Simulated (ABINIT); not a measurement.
# Excitons of CdSe (Cadmoselite): kernels and approximations

Wanted: excitons and ε₂ of CdSe (Cadmoselite), with cost.

Program: ABINIT 10.8.3. Level of theory: PBE and many-body steps on it, plane waves. Results are calculated unless marked as measured.

The database entry behind the starting cell differs from later determinations by our own check (inner coordinate of an old entry), so it need not match the best structure at ambient conditions.

### Step 1. The starting structure

The structure is hexagonal, space group P6_3mc (No. 186). Conventional cell: a = 4.300 Å, b = 4.300 Å, c = 7.020 Å, α = 90.00°, β = 90.00°, γ = 120.00°. Cd has 4 Se at 2.61 to 2.70 Å nearest. Nearest to Se lie 4 Cd at 2.61 to 2.70 Å. Farther neighbours and most contacts between anions are not listed.

Structure file:

```cif
data_structure
_symmetry_space_group_name_H-M 'P 1'
_symmetry_Int_Tables_number 1
_cell_length_a 4.3000
_cell_length_b 4.3000
_cell_length_c 7.0200
_cell_angle_alpha 90.000
_cell_angle_beta 90.000
_cell_angle_gamma 120.000
_cell_volume 112.41
loop_
_atom_site_label
_atom_site_type_symbol
_atom_site_fract_x
_atom_site_fract_y
_atom_site_fract_z
_atom_site_occupancy
Cd1 Cd 0.33333 0.66667 0.00000 1
Cd2 Cd 0.66667 0.33333 0.50000 1
Se3 Se 0.33333 0.66667 0.38500 1
Se4 Se 0.66667 0.33333 0.88500 1
```

The cell and positions come from the Crystallography Open Database and are kept as given unless a step says otherwise.

### Step 2. Empty states on the mesh, 3×3×2 mesh, 107 bands

This step: ABINIT 10.8.3; DFT, PBE, plane waves, norm-conserving pseudopotentials.

The sums over transitions need many empty states on a uniform mesh; this step solves for them.

run.abi

```
acell 3*1.0 Angstrom
rprim 
  4.300000000016 -0.000000000004 0.000000000000
  -2.150000000005 3.723909236288 0.000000000000
  0.000000000000 0.000000000000 7.020000000000
ntypat 2
znucl 48 34
natom 4
typat 1 1 2 2
xred 
  0.333333333333 0.666666666667 0.000000000000
  0.666666666667 0.333333333333 0.500000000000
  0.333333333333 0.666666666667 0.385000000000
  0.666666666667 0.333333333333 0.885000000000
pp_dirpath "pseudos"
pseudos "Cd.upf, Se.upf"
ecut 48
ngkpt 3 3 2
nshiftk 1
shiftk 0 0 0
kptopt 1
chksymbreak 0
iscf -2
irdden 1
istwfk *1
nband 107
nbdbuf 8
tolwfr 1e-09
nstep 60
prtvol 0
indata_prefix "in"
outdata_prefix "out"
tmpdata_prefix "tmp"
```

On the command line:

```console
OMP_NUM_THREADS=1 mpirun -n 6 abinit run.abi > log
```

Numbers of over 12 decimals in the logs are rounded to 6 here.

The log of the run:

```text
.Version 10.8.3 of ABINIT. v10.8.2 released Aug 2026.

 Symmetries : space group P6_3 m c (#186); Bravais hP (primitive hexag.)
[... echo of the input left out ...]
== DATASET  1 ==================================================================
-   mpi_nproc: 6, omp_nthreads: 1 (-1 if OMP is not activated)

--- !DatasetInfo
iteration_state: {dtset: 1, }
dimensions: {natom: 4, nkpt: 6, mband: 107, nsppol: 1, nspinor: 1, nspden: 1, mpw: 12066, }
cutoff_energies: {ecut:  48.0, pawecutdg:  -1.0, }
[...]
1.28499    1.28499    1.29518    1.29518    1.31193    1.33043    1.33043    1.33257
   1.34997    1.34997    1.35744    1.39659    1.39659    1.41031    1.46582    1.47019
   1.47024    1.48484    1.50694
 prteigrs : prtvol=0 or 1, do not print more k-points.

== END DATASET(S) ==============================================================
================================================================================

 -outvars: echo values of variables after computation  --------
            nband         107
             nkpt           6
          spgroup         186
 [... the other variables as echoed above ...]

 Calculation completed.
```

Elapsed: 75 s, on 6 MPI ranks of Arm Neoverse N1, shared host; peak memory 0.71 GiB.

Numbers from this step:

```yaml
gap: 0.6773 eV
k_of_the_valence_top: 0, 0, 0
k_of_the_conduction_bottom: 0, 0, 0
least_direct_gap: 0.6773 eV
k_points_computed: 6
lowest_point_of_the_top_converged_band_above_the_valence_top: 31.58 eV
```

On this mesh the gap is 0.677 eV.

The density comes from a self-consistent run that is not shown.

### Step 3. Screening, 3×3×2 mesh, 99 bands, screening to 98 eV

The RPA dielectric matrix is built and inverted for each q.

This step: RPA screening on PBE, plane waves, norm-conserving pseudopotentials.

run.abi, as its differences from that of step 2:

```diff
@@ -22,10 +22,11 @@
 chksymbreak 0
-iscf -2
-irdden 1
 istwfk *1
-nband 107
-nbdbuf 8
-tolwfr 1e-09
-nstep 60
-prtvol 0
+occopt 1
+irdwfk 1
+optdriver 3
+nband 99
+ecuteps 3.6
+inclvkb 2
+awtr 1
+symchi 1
 indata_prefix "in"
```

On the command line:

```console
OMP_NUM_THREADS=1 mpirun -n 8 abinit run.abi > log
```

The log of the run:

```text
.Version 10.8.3 of ABINIT. v10.8.2 released Aug 2026.

 Symmetries : space group P6_3 m c (#186); Bravais hP (primitive hexag.)
[... echo of the input left out ...]
== DATASET  1 ==================================================================
-   mpi_nproc: 8, omp_nthreads: 1 (-1 if OMP is not activated)

--- !DatasetInfo
iteration_state: {dtset: 1, }
dimensions: {natom: 4, nkpt: 6, mband: 99, nsppol: 1, nspinor: 1, nspden: 1, mpw: 12066, }
cutoff_energies: {ecut:  48.0, pawecutdg:  -1.0, }
[...]
--------------------------------------------------------------------------------
[... chi0 elements left out ...]
 For q-point:  0.000010 0.000020 0.000030
  dielectric constant =  49.1395
  dielectric constant without local fields =  51.7317

  Average fulfillment of the sum rule on Im[epsilon] for q-point    1 :     23.64  [%]
[... wings left out ...]
  q-point number  2        q = ( 0.333333, 0.000000, 0.000000) [r.l.u.]
--------------------------------------------------------------------------------
[... chi0 elements left out ...]
  Average fulfillment of the sum rule on Im[epsilon] for q-point    2 :     26.60  [%]

 [... 4 further q-points ...]
```

Wall time 57 s (8 MPI ranks); peak memory 2.9 GiB; 7.5 min of CPU time.

Numbers from this step:

```
ε∞ with local fields, on this mesh, along the program's q direction : 49.14
the same without local fields                                       : 51.73
plasma frequency                                                    : 32.85 eV
plane waves in the screening matrix                                 : 251
```

Local fields lower ε∞ by 5 %. On a Γ-centred mesh this coarse the value itself is usually too large, while a short band sum pulls it down.

### Step 4. Self-energy, 3×3×2 mesh, 99 bands, screening to 98 eV

The self-energy is evaluated for the states that the input lists, and the levels follow from it, in one-shot runs by the linearised quasiparticle equation.

This step: G0W0 on PBE, plane waves, norm-conserving pseudopotentials.

run.abi, as its differences from that of step 3:

```diff
@@ -25,8 +25,15 @@
 irdwfk 1
-optdriver 3
+optdriver 4
 nband 99
+gwcalctyp 0
+ecutsigx 48
+symsigma 1
+nkptgw 1
+kptgw 
+  0.0000000000 0.0000000000 0.0000000000
+bdgw 
+  43 46
 ecuteps 3.6
-inclvkb 2
-awtr 1
-symchi 1
+irdscr 1
+ppmodel 1
 indata_prefix "in"
```

The log of the run:

```text
.Version 10.8.3 of ABINIT. v10.8.2 released Aug 2026.

 Symmetries : space group P6_3 m c (#186); Bravais hP (primitive hexag.)
[... echo of the input left out ...]
== DATASET  1 ==================================================================
-   mpi_nproc: 8, omp_nthreads: 1 (-1 if OMP is not activated)

--- !DatasetInfo
iteration_state: {dtset: 1, }
dimensions: {natom: 4, nkpt: 6, mband: 99, nsppol: 1, nspinor: 1, nspden: 1, mpw: 12066, }
cutoff_energies: {ecut:  48.0, pawecutdg:  -1.0, }
[...]
44   4.910 -16.037 -18.551   2.673   0.797  -0.255 -15.910   0.127   5.037
       45   5.587 -11.851  -8.051  -3.006   0.816  -0.225 -11.203   0.648   6.235
       46   6.999 -11.502  -7.255  -3.285   0.817  -0.224 -10.716   0.786   7.786

== END DATASET(S) ==============================================================
================================================================================

 -outvars: echo values of variables after computation  --------
           etotal      0.0000000000E+00
            nband          99
             nkpt           6
          spgroup         186
 [... the other variables as echoed above ...]

 Calculation completed.
```

The job ended after 9 s (8 MPI ranks; peak memory 2.3 GiB).

Numbers from this step:

```yaml
g0w0_gap_on_the_points_computed: 1.198 eV
starting_gap_on_the_mesh: 0.6773 eV
k_of_the_valence_top: 0, 0, 0
k_of_the_conduction_bottom: 0, 0, 0
least_direct_g0w0_gap_on_the_computed_points: 1.198 eV
```

The gap on the mesh goes from 0.68 eV to 1.20 eV, a correction of +0.52 eV.

The gap opens by 0.521 eV; the next steps shift the empty bands rigidly by 0.521 eV.

### Step 5. Excitons

Light makes an electron and a hole together. The Bethe-Salpeter equation adds their screened attraction and their exchange, in a window of bands around the gap.

This step: Bethe-Salpeter equation on PBE with a scissors shift, plane waves, norm-conserving pseudopotentials.

run.abi, as its differences from that of step 4:

```diff
@@ -25,15 +25,17 @@
 irdwfk 1
-optdriver 4
-nband 99
-gwcalctyp 0
-ecutsigx 48
-symsigma 1
-nkptgw 1
-kptgw 
-  0.0000000000 0.0000000000 0.0000000000
-bdgw 
-  43 46
+optdriver 99
+bs_calctype 1
+mbpt_sciss 0.521 eV
+bs_loband 39
+nband 48
+bs_exchange_term 1
+bs_coulomb_term 11
+bs_coupling 0
+bs_algorithm 1
+bs_freq_mesh 0 7 0.05 eV
+zcut 0.15 eV
 ecuteps 3.6
+ecutwfn 24
+inclvkb 2
 irdscr 1
-ppmodel 1
 indata_prefix "in"
```

The log of the run:

```text
.Version 10.8.3 of ABINIT. v10.8.2 released Aug 2026.

 Symmetries : space group P6_3 m c (#186); Bravais hP (primitive hexag.)
[... echo of the input left out ...]
== DATASET  1 ==================================================================
-   mpi_nproc: 8, omp_nthreads: 1 (-1 if OMP is not activated)

--- !DatasetInfo
iteration_state: {dtset: 1, }
dimensions: {natom: 4, nkpt: 6, mband: 48, nsppol: 1, nspinor: 1, nspden: 1, mpw: 4281, }
cutoff_energies: {ecut:  24.0, pawecutdg:  -1.0, }
electrons: {nelect:   8.80000000E+01, charge:   0.00000000E+00, occopt:   1.00000000E+00, tsmear:   1.00000000E-02, }

 Exciton: Calculation of dielectric properties by solving the Bethe-Salpeter equation
 in frequency domain and reciprocal space on a transitions basis set.
 Based on a program developed by L. Reining, V. Olevano, F. Sottile,
 S. Albrecht, and G. Onida. Incorporated in ABINIT by M. Giantomassi.

.Using double precision arithmetic ; gwpc =  8

[... cell and pseudopotentials left out ...]
--------------------------------------------------------------------------------

 ==== K-mesh for the wavefunctions ====
 Number of points in the irreducible wedge :     6
[... list of points left out ...]
 Together with 12 symmetry operations and time-reversal symmetry
 yields    18 points in the full Brillouin Zone.

 ==== Q-mesh for the screening function ====
 Number of points in the irreducible wedge :     6
[... list of points left out ...]
 Together with 12 symmetry operations and time-reversal symmetry
 yields    18 points in the full Brillouin Zone.

 vcoul_init : cutoff-mode = AUXILIARY_FUNCTION
 q-points for optical limit:   1
     1)      0.000010    0.000020    0.000030
 setmesh: FFT mesh size selected  =    27x   27x   48
          total number of points  =        34992

 ==== Fundamental parameters for the solution of the Bethe-Salpeter equation: ====
 Algorithm: Direct diagonalization.
 Dimension of the v, W matrices,  npweps  = 251
 Cutoff for the wavefunctions,    npwwfn  = 4247
 Number of k-points in the IBZ,   nkibz   = 6
 Highest empty band included,     nband   = 48
 === Spin UP ===
 Number of resonant transitions          432
 Lowest occupied state                   39
 Highest occupied state                  44
 Lowest unoccupied state                 45
 Highest unoccupied state                48
 Minimum frequency [eV]           Emin    =   0.00
 Maximum frequency [eV]           Emax    =   7.00
 Frequency step [eV]              dE      =   0.05
 Lorentzian broadening [eV]       eta     =   0.15
 RPA L0 with KS energies and KS wavefunctions
 Scissors operator energy [eV] =          0.52
 Local fields effects (v term) included
 Excitonic effects (W term) included
 Full W_GG' included
 W is read from an external SCR file
 Resonant-only calculation (Hermitian case)

 Calculating epsilon_Macro(q-->0,w), along the following directions:
 q = (  1.120000  0.000000  0.000000) [r.l.u.]
 q = (  0.000000  1.120000  0.000000) [r.l.u.]
 q = (  0.000000  0.000000  2.111330) [r.l.u.]
 q = (  1.293265 -0.646632  0.000000) [r.l.u.]
 q = ( -0.000000  1.120000  0.000000) [r.l.u.]
 q = (  0.000000  0.000000  2.111330) [r.l.u.]
 Number of electrons calculated from density =   87.4942; Expected =   88.0000
 average of density, n =  0.115339
 r_s =    1.2744
 omega_plasma =   32.7600 [eV]

. Writing resonant excitonic Hamiltonian on file out_BSR; file size=   0.00 [Gb].
 Direct diagonalization of the resonant excitonic Hamiltonian, Matrix size= 432
. Using LAPACK sequential version.
 Excitonic eigenvalues in eV up to n=   32
   1.14171   1.14174   1.16451   1.85988   1.85989   2.52795   2.52797   2.60370
   3.04484   3.04486   3.14537   3.14538   3.19613   3.19614   3.19756   3.19757
   3.34500   3.34500   4.01174   4.01179   4.04237   4.09548   4.13164   4.14768
   4.14776   4.23481   4.23486   4.25083   4.25087   4.31309   4.38043   4.39622

 First excitonic eigenvalue=    1.14 [eV]
 Last  excitonic eigenvalue=   12.11 [eV]

 GW  direct gap       1.20  0.00 [eV]
 EXC direct gap       1.14  0.00 [eV]
 EXC binding energy   0.06  0.00 [eV]

 Excitonic eigenvalues up to the GW energy gap [eV]
  1 (  1.14  0.00)
  2 (  1.14  0.00)
  3 (  1.16  0.00)

 Macroscopic dielectric function:
 omega [eV] <KS_RPA_nlf>  <GW_RPA_nlf>  <BSE>
   0.0000  50.1057   0.0000  31.4991   0.0000  34.8403   0.0000
   0.0500  50.2878   1.3466  31.5402   0.2631  34.8914   0.3286
   0.1000  50.8407   2.7697  31.6643   0.5313  35.0455   0.6644
   0.1500  51.7842   4.3562  31.8736   0.8101  35.3056   1.0146
   0.2000  53.1509   6.2159  32.1718   1.1055  35.6769   1.3877
   0.2500  54.9852   8.5001  32.5646   1.4243  36.1667   1.7931
   0.3000  57.3367  11.4304  33.0592   1.7745  36.7852   2.2423
   0.3500  60.2403  15.3456  33.6656   2.1661  37.5457   2.7497
   0.4000  63.6610  20.7796  34.3961   2.6114  38.4652   3.3334
   0.4500  67.3419  28.5746  35.2667   3.1266  39.5654   4.0175

 Writing KS-RPA macroscopic dielectric function without local fields to file: out_RPA_NLF_MDF
 Writing GW-RPA macroscopic dielectric function without local fields to file: out_GW_NLF_MDF
 Writing EXC Macroscopic dielectric function to file: out_EXC_MDF

== END DATASET(S) ==============================================================
================================================================================

 -outvars: echo values of variables after computation  --------
           etotal      0.0000000000E+00
            nband          48
             nkpt           6
          spgroup         186
 [... the other variables as echoed above ...]

 Calculation completed.
```

Wall time 19 s (8 MPI ranks); peak memory 1.1 GiB.

This step gave:

```
direct gap of the transition levels                            : 1.198 eV
transitions in the window                                      : 432
first strong exciton (over a fiftieth of the strongest listed) : 1.142 eV
lowest state                                                   : 1.142 eV
binding of the lowest state below the direct gap               : 0.05629 eV
Coulomb term of one mesh cell                                  : 0.06580 eV
```

The binding is 0.86 times the screened Coulomb term of one mesh cell (0.07 eV), so it is not shown settled.

The lowest state lies at 1.142 eV, 0.056 eV under the direct gap.

Lines within 3 meV are set at the lowest of them, and the highest group, which the list may cut short, is left out. Exciton lines, with heights relative to the strongest:

```
position (eV)  lines merged  oscillator strength, relative
        1.142             2                            100
        1.165             1                             48
        1.860             2                            0.0
        2.528             2                            0.0
        2.604             1                            0.0
        3.045             2                             20
        3.145             2                            0.0
```

The ε₂ has structure finer than the step of the table below, so its rows give means over 0.25 eV, whole bins alone (the curve runs from 0 to 6.95 eV). Peaks (eV: height): BSE 1.150: 112, 3.050: 16.1; no electron-hole interaction 1.200: 103, 4.900: 16.9; Kohn-Sham, no shift 0.700: 101, 4.400: 16.9.

Mean over the three Cartesian directions of q; broadening 0.15 eV; transition window only. Limits: finite bands, cutoff and mesh; no spin-orbit coupling; coarse k mesh; exciton not shown settled in the k mesh. Table of ε₂ by photon energy; means over each step:

```
photon energy (eV)   BSE  no electron-hole interaction  Kohn-Sham, no shift
              0.25  1.85                          1.46                 9.36
              0.50  5.06                          3.89                 45.4
              0.75  14.6                          10.4                 76.7
              1.00  61.2                          41.1                 20.6
              1.25  76.0                          80.9                 6.71
              1.50  19.2                          23.8                 3.28
              1.75  6.91                          7.62                 2.11
              2.00  3.65                          3.74                 1.81
              2.25  2.56                          2.39                 2.34
              2.50  2.54                          1.98                 6.01
              2.75  4.64                          2.37                 11.9
              3.00  12.9                          5.53                 5.32
              3.25  7.41                          12.0                 3.33
              3.50  3.50                          5.89                 7.13
              3.75  4.93                          3.36                 9.36
              4.00  12.3                          6.62                 5.55
              4.25  7.40                          9.73                 11.0
              4.50  5.79                          5.65                 14.3
              4.75  12.2                          10.1                 12.2
              5.00  9.33                          14.7                 12.3
              5.25  7.34                          12.1                 5.07
              5.50  7.15                          12.6                 2.96
              5.75  2.81                          5.58                 4.39
              6.00  2.26                          2.99                 8.34
              6.25  3.61                          4.21                 10.6
              6.50  7.04                          7.93                 7.54
              6.75  8.67                          10.7                 4.22
```

(Continued in part 2 of 3.)

[Paths, hosts, dates, memory and timing lines, banners, echoed tables and standing remarks are left out of the program output.]

[Logs are printed without paths, hosts, clocks, repeated set-up lines and the standing remarks that a program may print on its own settings, such as how far it seeks lower states.]

[Runs of the session that timed out or met a known fault of the program may be left out.]

[Hosts, paths, dates, database ids (printed as entryN), source tags and the programs' standing remarks are cut or masked in the printed files.]

[G0W0 gaps are taken among the corrected bands and points alone; a level outside them can change the order at an edge.]

[Where the unnamed code stands beside ABINIT at settings called matched, ABINIT's density can come from a denser mesh and the files from another edition; pairs whose starting gaps differed by over 0.03 eV were left out, so agreement reads better than it is.]
